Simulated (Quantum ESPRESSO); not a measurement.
# Grüneisen parameters and expansion of KF (Fm-3m), part 2 of 8

Wanted: mode Grüneisen parameters of KF and a free-energy fit over volumes.

Experimental results on record:
- volume expansion coefficient 104.4 1e-6/K and heat capacity C_P per formula unit 49 J/mol/K near room temperature (given in “High-Throughput Prediction of Finite-Temperature Properties using the Quasi-Harmonic Approximation”, 2016, arXiv:1603.06924)
- volume expansion coefficient 95.1 1e-6/K near room temperature (given in “Descriptors for thermal expansion in solids”, 2017, arXiv:1701.03966)

Quantum ESPRESSO 7.5; DFT PBE+D3(BJ), scalar-relativistic, plane waves, GBRV ultrasoft pseudopotentials.

So far. Step 2 (Probe on a coarse mesh): The start is under -0.23 GPa at this level and looks like an insulator or semiconductor on this mesh.

### 3. Finding the static equilibrium

The vibrations must be taken about the equilibrium of this functional, not about the starting cell, so the structure is relaxed.

The input, relax.in:

```
 &control
    calculation='vc-relax',
    prefix='x',
    outdir='./tmp',
    pseudo_dir='./pseudo',
    tprnfor=.true.,
    tstress=.true.,
    forc_conv_thr=2.0d-05,
    etot_conv_thr=1.0d-07,
    nstep=40,
 /
 &system
    ibrav=0,
    nat=2,
    ntyp=2,
    ecutwfc=45.0,
    ecutrho=270.0,
    occupations='fixed',
    nbnd=10,
    vdw_corr='grimme-d3',
    dftd3_version=4,
    dftd3_threebody=.false.,
 /
 &electrons
    conv_thr=1.0d-11,
    mixing_beta=0.7,
    electron_maxstep=100,
 /
 &ions
 /
 &cell
    press_conv_thr=0.1,
 /
ATOMIC_SPECIES
 K      39.0983  K.upf
 F      18.9984  F.upf
CELL_PARAMETERS angstrom
     0.000000000    2.671850000    2.671850000
     2.671850000    0.000000000    2.671850000
     2.671850000    2.671850000    0.000000000
ATOMIC_POSITIONS crystal
 K      0.000000000   0.000000000   0.000000000
 F      0.500000000   0.500000000   0.500000000
K_POINTS automatic
 8 8 8 0 0 0
```

On the command line:

```bash
$ OMP_NUM_THREADS=1 mpirun -n 4 pw.x -nk 4 -in relax.in > relax.out
```

Output:

```text
[banner, memory and clock lines left out]
Program PWSCF v.7.5

     Message from routine setup:
     using ibrav=0 with symmetry is DISCOURAGED, use correct ibrav instead

     G-vector sticks info

     bravais-lattice index     =            0
     lattice parameter (alat)  =       7.1405  a.u.
     unit-cell volume          =     257.4322 (a.u.)^3
     number of atoms/cell      =            2
     number of atomic types    =            2
     number of electrons       =        16.00
     number of Kohn-Sham states=           10
     kinetic-energy cutoff     =      45.0000  Ry
     charge density cutoff     =     270.0000  Ry
     scf convergence threshold =      1.0E-11
     mixing beta               =       0.7000
     number of iterations used =            8  plain     mixing
     energy convergence thresh.=      1.0E-07
     force convergence thresh. =      2.0E-05
     press convergence thresh. =      1.0E-01
     Exchange-correlation=  SLA  PW   PBX  PBC
                           (   1   4   3   4   0   0   0)
     nstep                     =           40

     celldm(1)=   7.140456  celldm(2)=   0.000000  celldm(3)=   0.000000
     celldm(4)=   0.000000  celldm(5)=   0.000000  celldm(6)=   0.000000

     crystal axes: (cart. coord. in units of alat)
               a(1) = (   0.000000   0.707107   0.707107 )
               a(2) = (   0.707107   0.000000   0.707107 )
               a(3) = (   0.707107   0.707107   0.000000 )

     reciprocal axes: (cart. coord. in units 2 pi/alat)
               b(1) = ( -0.707107  0.707107  0.707107 )
               b(2) = (  0.707107 -0.707107  0.707107 )
               b(3) = (  0.707107  0.707107 -0.707107 )

     PseudoPot. # 1 for K  read from file:
     ./pseudo/K.upf
     Pseudo is Ultrasoft + core correction, Zval =  9.0
     Using radial grid of  841 points,  6 beta functions with:
                l(1) =   0
                l(2) =   0
                l(3) =   1
                l(4) =   1
                l(5) =   2
                l(6) =   2
     Q(r) pseudized with  6 coefficients,  rinner =    1.500   1.500   1.500
                                                       1.500   1.500

     PseudoPot. # 2 for F  read from file:
     ./pseudo/F.upf
     Pseudo is Ultrasoft, Zval =  7.0
     Using radial grid of  799 points,  4 beta functions with:
                l(1) =   0
                l(2) =   0
                l(3) =   1
                l(4) =   1
     Q(r) pseudized with  8 coefficients,  rinner =    0.950   0.950   0.950

     atomic species   valence    mass     pseudopotential
     K                 9.00    39.09830     K ( 1.00)
     F                 7.00    18.99840     F ( 1.00)

     48 Sym. Ops., with inversion, found

   Cartesian axes

     site n.     atom                  positions (alat units)
         1        K      tau(   1) = (   0.0000000   0.0000000   0.0000000  )
         2        F      tau(   2) = (   0.7071068   0.7071068   0.7071068  )

     DFT-D3 Dispersion Correction (no 3-body):
       Reference C6 values for interpolation:

         atom   Coordination number   C6
         F          0.000            19.38
         F          0.998            14.27
         K          0.000          9967.00
         K          0.977           676.04

       Values used:

         atom   Coordination number  R0_AB[au]  C6      C8
         K         18.671            4.007    676.04 129074.98
         F          5.837            2.173     14.27    244.15

         Molecular C6 ( Ry / a.u.^6 ) =       839.10

     number of k points=    29
                       cart. coord. in units 2pi/alat
        k(    1) = (   0.0000000   0.0000000   0.0000000), wk =   0.0039062
        k(    2) = (   0.0883883   0.0883883  -0.0883883), wk =   0.0312500
        k(    3) = (   0.1767767   0.1767767  -0.1767767), wk =   0.0312500
        k(    4) = (   0.2651650   0.2651650  -0.2651650), wk =   0.0312500
        k(    5) = (  -0.3535534  -0.3535534   0.3535534), wk =   0.0156250
        k(    6) = (   0.1767767   0.0000000   0.0000000), wk =   0.0234375
        k(    7) = (   0.2651650   0.0883883  -0.0883883), wk =   0.0937500
        k(    8) = (   0.3535534   0.1767767  -0.1767767), wk =   0.0937500
        k(    9) = (  -0.2651650  -0.4419417   0.4419417), wk =   0.0937500
        k(   10) = (  -0.1767767  -0.3535534   0.3535534), wk =   0.0937500
        k(   11) = (  -0.0883883  -0.2651650   0.2651650), wk =   0.0937500
        k(   12) = (   0.0000000  -0.1767767   0.1767767), wk =   0.0468750
        k(   13) = (   0.3535534   0.0000000   0.0000000), wk =   0.0234375
        k(   14) = (   0.4419417   0.0883883  -0.0883883), wk =   0.0937500
        k(   15) = (  -0.1767767  -0.5303301   0.5303301), wk =   0.0937500
        k(   16) = (  -0.0883883  -0.4419417   0.4419417), wk =   0.0937500
[...]
Dense  grid:    19339 G-vectors     FFT dimensions: (  40,  40,  40)

     Smooth grid:    10489 G-vectors     FFT dimensions: (  32,  32,  32)

     Initial potential from superposition of free atoms

     starting charge      15.4966, renormalised to      16.0000
     Starting wfcs are   12 randomized atomic wfcs

     per-process dynamical memory:    30.4 Mb

     Self-consistent Calculation

     iteration #  1     ecut=    45.00 Ry     beta= 0.70
     Davidson diagonalization with overlap
     ethr =  1.00E-02,  avg # of iterations =  6.9

     total energy              =    -105.76342189 Ry
     estimated scf accuracy    <       0.16557214 Ry

     iteration #  2     ecut=    45.00 Ry     beta= 0.70
     Davidson diagonalization with overlap
     ethr =  1.03E-03,  avg # of iterations =  3.7

     total energy              =    -105.82357676 Ry
     estimated scf accuracy    <       0.27059687 Ry

     iteration #  3     ecut=    45.00 Ry     beta= 0.70
     Davidson diagonalization with overlap
     ethr =  1.03E-03,  avg # of iterations =  2.6

     total energy              =    -105.86701359 Ry
     estimated scf accuracy    <       0.00407707 Ry

     iteration #  4     ecut=    45.00 Ry     beta= 0.70
     Davidson diagonalization with overlap
     ethr =  2.55E-05,  avg # of iterations =  7.7

     total energy              =    -105.87108379 Ry
     estimated scf accuracy    <       0.00140300 Ry

     iteration #  5     ecut=    45.00 Ry     beta= 0.70
     Davidson diagonalization with overlap
     ethr =  8.77E-06,  avg # of iterations =  3.8

     total energy              =    -105.87148411 Ry
     estimated scf accuracy    <       0.00002452 Ry

     iteration #  6     ecut=    45.00 Ry     beta= 0.70
     Davidson diagonalization with overlap
[...]
2        F      tau(   2) = (   0.7055861   0.7055861   0.7055861  )

     DFT-D3 Dispersion Correction (no 3-body):
       Reference C6 values for interpolation:

         atom   Coordination number   C6
         F          0.000            19.38
         F          0.998            14.27
         K          0.000          9967.00
         K          0.977           676.04

       Values used:

         atom   Coordination number  R0_AB[au]  C6      C8
         K         18.720            4.007    676.04 129074.98
         F          5.848            2.173     14.27    244.15

         Molecular C6 ( Ry / a.u.^6 ) =       839.10

     number of k points=    29
                       cart. coord. in units 2pi/alat
[...]
k(   22) = (   0.3543154   0.1771577  -0.0000000), wk =   0.0937500
        k(   23) = (  -0.2657365  -0.4428942   0.6200519), wk =   0.1875000
        k(   24) = (  -0.1771577  -0.3543154   0.5314731), wk =   0.0937500
        k(   25) = (  -0.1771577  -0.5314731   0.7086308), wk =   0.0937500
        k(   26) = (  -0.0885788  -0.4428942   0.6200519), wk =   0.1875000
        k(   27) = (   0.0000000  -0.3543154   0.5314731), wk =   0.0937500
        k(   28) = (  -0.7086308   0.1771577   0.0000000), wk =   0.0468750
        k(   29) = (  -0.7086308   0.3543154   0.0000000), wk =   0.0234375

     Dense  grid:    19195 G-vectors     FFT dimensions: (  40,  40,  40)

     Smooth grid:    10417 G-vectors     FFT dimensions: (  32,  32,  32)

     Initial potential from superposition of free atoms

     starting charge      15.4966, renormalised to      16.0000
     Starting wfcs are   12 randomized atomic wfcs

     per-process dynamical memory:    45.2 Mb

     Self-consistent Calculation

[...]
c_bands:  1 eigenvalues not converged
     c_bands:  1 eigenvalues not converged
     c_bands:  1 eigenvalues not converged
     c_bands:  1 eigenvalues not converged
     c_bands:  1 eigenvalues not converged
     c_bands:  1 eigenvalues not converged
[...]
total energy              =    -105.87148653 Ry
[...]
iteration # 12     ecut=    45.00 Ry     beta= 0.70
     Davidson diagonalization with overlap
     ethr =  6.26E-11,  avg # of iterations =  3.4

     total energy              =    -105.87148653 Ry
     estimated scf accuracy    <          3.0E-10 Ry

     iteration # 13     ecut=    45.00 Ry     beta= 0.70
     Davidson diagonalization with overlap
     ethr =  1.90E-12,  avg # of iterations =  3.7

     total energy              =    -105.87148653 Ry
     estimated scf accuracy    <          3.7E-10 Ry

     iteration # 14     ecut=    45.00 Ry     beta= 0.70
     Davidson diagonalization with overlap
     ethr =  1.90E-12,  avg # of iterations =  3.9

     total energy              =    -105.87148653 Ry
     estimated scf accuracy    <          5.5E-09 Ry

     iteration # 15     ecut=    45.00 Ry     beta= 0.70
     Davidson diagonalization with overlap
     ethr =  1.90E-12,  avg # of iterations =  4.1

     total energy              =    -105.87148653 Ry
     estimated scf accuracy    <          1.2E-11 Ry

     iteration # 16     ecut=    45.00 Ry     beta= 0.70
     Davidson diagonalization with overlap
     ethr =  1.00E-13,  avg # of iterations =  3.1

     total energy              =    -105.87148653 Ry
     estimated scf accuracy    <          7.5E-12 Ry

     iteration # 17     ecut=    45.00 Ry     beta= 0.70
     Davidson diagonalization with overlap
     ethr =  1.00E-13,  avg # of iterations =  2.6

     total energy              =    -105.87148653 Ry
     estimated scf accuracy    <          2.6E-12 Ry

     iteration # 18     ecut=    45.00 Ry     beta= 0.70
     Davidson diagonalization with overlap
     ethr =  1.00E-13,  avg # of iterations =  1.0

     total energy              =    -105.87148653 Ry
     estimated scf accuracy    <          1.8E-12 Ry

     iteration # 19     ecut=    45.00 Ry     beta= 0.70
     Davidson diagonalization with overlap
     ethr =  1.00E-13,  avg # of iterations =  1.0

     End of self-consistent calculation

          k = 0.0000 0.0000 0.0000 (  1291 PWs)   bands (ev):

[...]
k = 0.2657 0.2657-0.2657 (  1302 PWs)   bands (ev):

[...]
k = 0.1772 0.0000-0.0000 (  1307 PWs)   bands (ev):

[...]
k = 0.2657 0.0886-0.0886 (  1322 PWs)   bands (ev):

[...]
k = 0.3543 0.1772-0.1772 (  1306 PWs)   bands (ev):

[...]
k = 0.0000-0.1772 0.1772 (  1311 PWs)   bands (ev):

[...]
k = 0.3543 0.0000-0.0000 (  1299 PWs)   bands (ev):

[...]
k = 0.4429 0.0886-0.0886 (  1303 PWs)   bands (ev):

[...]
k =-0.1772-0.5315 0.5315 (  1301 PWs)   bands (ev):

[...]
k =-0.0886-0.4429 0.4429 (  1297 PWs)   bands (ev):

[...]
k = 0.0000-0.3543 0.3543 (  1312 PWs)   bands (ev):

[...]
k = 0.5315 0.0000-0.0000 (  1299 PWs)   bands (ev):

[...]
k =-0.0886-0.6201 0.6201 (  1301 PWs)   bands (ev):

[...]
k = 0.0000-0.5315 0.5315 (  1296 PWs)   bands (ev):

[...]
k =-0.7086-0.0000 0.0000 (  1298 PWs)   bands (ev):

[...]
k = 0.3543 0.1772-0.0000 (  1307 PWs)   bands (ev):

   -24.4866 -17.1498  -7.9816  -7.9504  -7.8512   1.0217   1.3396   1.4784
     9.9737  11.0357

          k =-0.2657-0.4429 0.6201 (  1301 PWs)   bands (ev):

   -24.4600 -17.1631  -8.0811  -8.0040  -7.8665   0.9902   1.2537   1.3964
    10.8157  11.2454

          k =-0.1772-0.3543 0.5315 (  1286 PWs)   bands (ev):

   -24.4489 -17.1685  -8.1258  -8.0206  -7.8742   0.9838   1.2744   1.2992
    10.9934  11.6858

          k =-0.1772-0.5315 0.7086 (  1314 PWs)   bands (ev):

   -24.4519 -17.1431  -8.1921  -8.0340  -7.9266   1.1688   1.3439   1.4630
    10.4368  11.2982

          k =-0.0886-0.4429 0.6201 (  1298 PWs)   bands (ev):

   -24.4408 -17.1482  -8.2215  -8.0950  -7.9054   1.1565   1.3396   1.3903
    10.7921  11.8063

          k = 0.0000-0.3543 0.5315 (  1296 PWs)   bands (ev):

   -24.4441 -17.1565  -8.1528  -8.1053  -7.8817   1.0645   1.2885   1.3996
    11.1978  11.4043

          k =-0.7086 0.1772 0.0000 (  1298 PWs)   bands (ev):

   -24.4383 -17.1325  -8.3179  -8.0684  -7.9528   1.3219   1.3572   1.4622
    10.2152  12.3133

          k =-0.7086 0.3543 0.0000 (  1316 PWs)   bands (ev):

   -24.4368 -17.1449  -8.1944  -8.1944  -7.8890   1.1472   1.3948   1.3948
    11.3215  11.3215

     highest occupied, lowest unoccupied level (ev):     1.5556    7.7654

!    total energy              =    -105.87148653 Ry
     estimated scf accuracy    <          1.6E-15 Ry

     The total energy is the sum of the following terms:
     one-electron contribution =     -43.61451547 Ry
     hartree contribution      =      29.11024224 Ry
     xc contribution           =     -18.56607345 Ry
     ewald contribution        =     -72.77773080 Ry
     DFT-D3 Dispersion         =      -0.02340905 Ry

     convergence has been achieved in  19 iterations

     Forces acting on atoms (cartesian axes, Ry/au):

     atom    1 type  1   force =     0.00000000   -0.00000000   -0.00000000
     atom    2 type  2   force =    -0.00000000    0.00000000    0.00000000

     Total force =     0.000000     Total SCF correction =     0.000000

     Computing stress (Cartesian axis) and pressure

          total   stress  (Ry/bohr**3)                   (kbar)     P=       -0.19
  -0.00000128  -0.00000000  -0.00000000           -0.19       -0.00       -0.00
  -0.00000000  -0.00000128  -0.00000000           -0.00       -0.19       -0.00
  -0.00000000  -0.00000000  -0.00000128           -0.00       -0.00       -0.19

     XML data file, charge density, pseudopotentials, collected wavefunctions
```

It took 14 s on 4 MPI ranks of Intel Xeon Platinum 8375C at 2.90GHz (Ice Lake), shared host; 55 s of CPU time.

The steps of the relaxation:

```tsv
step	energy less that of the first step (eV)	largest force (eV/Å)	volume (Å³)
1	0.0000	0.0000	38.15
2	-0.0001	0.0000	38.10
3	-0.0001	0.0000	38.03
4	-0.0002	0.0000	37.93
5	-0.0002	0.0000	37.90
6	-0.0002	0.0000	37.90
7	0.0002	0.0000	37.90
```

```tsv
conventional cell, symmetrised	before	after	change
a (Å)	5.344	5.332	-0.2 %
b (Å)	5.344	5.332	-0.2 %
c (Å)	5.344	5.332	-0.2 %
volume (Å³/atom)	19.07	18.95	-0.6 %
```

Final coordinates:

```cif
data_structure
_symmetry_space_group_name_H-M 'P 1'
_symmetry_Int_Tables_number 1
_cell_length_a 3.7704
_cell_length_b 3.7704
_cell_length_c 3.7704
_cell_angle_alpha 60.000
_cell_angle_beta 60.000
_cell_angle_gamma 60.000
_cell_volume 37.90
loop_
_atom_site_label
_atom_site_type_symbol
_atom_site_fract_x
_atom_site_fract_y
_atom_site_fract_z
_atom_site_occupancy
K1 K 0.00000 0.00000 0.00000 1
F2 F 0.50000 0.50000 0.50000 1
```

Numbers from this step:

| Property | Result |
| --- | --- |
| volume per atom | 18.95 Å³ |
| pressure | -0.019 GPa |
| gap on the k-mesh | 6.210 eV |

After the last step pw.x solved the final cell once more on a basis chosen for it, which moves the energy without moving the atoms.

(Continued in part 3 of 8.)

[Logs are printed without paths, hosts, clocks, repeated set-up lines and the standing remarks that a program may print on its own settings, such as how far it seeks lower states.]

[Hosts, paths, dates, database ids (printed as entryN), source tags and the programs' standing remarks are cut or masked in the printed files.]

[A step with changed settings may run another functional than the one named; its input shows which.]

[Of the runs on displaced cells, only some may be shown.]
